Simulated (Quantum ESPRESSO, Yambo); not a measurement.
Planning a run of Yambo 5.3.0 on TlBr (Pm-3m). The input:

```
optics
bss
bse
em1s
dipoles
rim_cut
RandQpts= 1000000
RandGvec= 1 RL
Chimod= "HARTREE"
BSKmod= "SEX"
BSEmod= "coupling"
BSSmod= "d"
BSENGexx= 30 Ry
BSENGBlk= 6 Ry
% BSEQptR
 1 | 1 |
%
% BSEBands
 8 | 16 |
%
% BEnRange
 0 | 6 | eV
%
% BDmRange
 0.1 | 0.1 | eV
%
BEnSteps= 121
% BLongDir
 1 | 0 | 0 |
%
% BndsRnXs
 1 | 76 |
%
NGsBlkXs= 6 Ry
% LongDrXs
 1 | 1 | 1 |
%
% KfnQP_E
 0.969 | 1.0 | 1.0 |
%
WRbsWF
```

```sh
OMP_NUM_THREADS=1 mpirun -n 4 yambo -F bse6.in -J bse6,bse3_W -C bse6 > bse6.log
```

The stored states that it reads are on a 4×4×4 mesh. Symmetry: Pm-3m, No. 221, cubic system. Conventional cell: a = 3.980 Å, b = 3.980 Å, c = 3.980 Å, α = 90.00°, β = 90.00°, γ = 90.00°. Nearest to Tl lie 8 Br at 3.45 Å. Nearest to Br lie 8 Tl at 3.45 Å. Farther neighbours and most contacts between anions are not listed.

Question: How long will it take on 4 MPI ranks of Arm Neoverse V1, shared host, and how much memory?

It took 71 s; on shared hardware allow 36 s to 2.4 min. Peak host memory was 2.3 GiB.

The kernel grows as the square of the matrix size, and full diagonalisation as its cube.

[Paths, hosts, dates, memory and timing lines, banners, echoed tables and standing remarks are left out of the program output.]

[Logs are printed without paths, hosts, clocks, repeated set-up lines and the standing remarks that a program may print on its own settings, such as how far it seeks lower states.]

[Runs of the session that timed out or met a known fault of the program may be left out.]

[Hosts, paths, dates, database ids (printed as entryN), source tags and the programs' standing remarks are cut or masked in the printed files.]

[This study's Quantum ESPRESSO runs used version 7.5.]
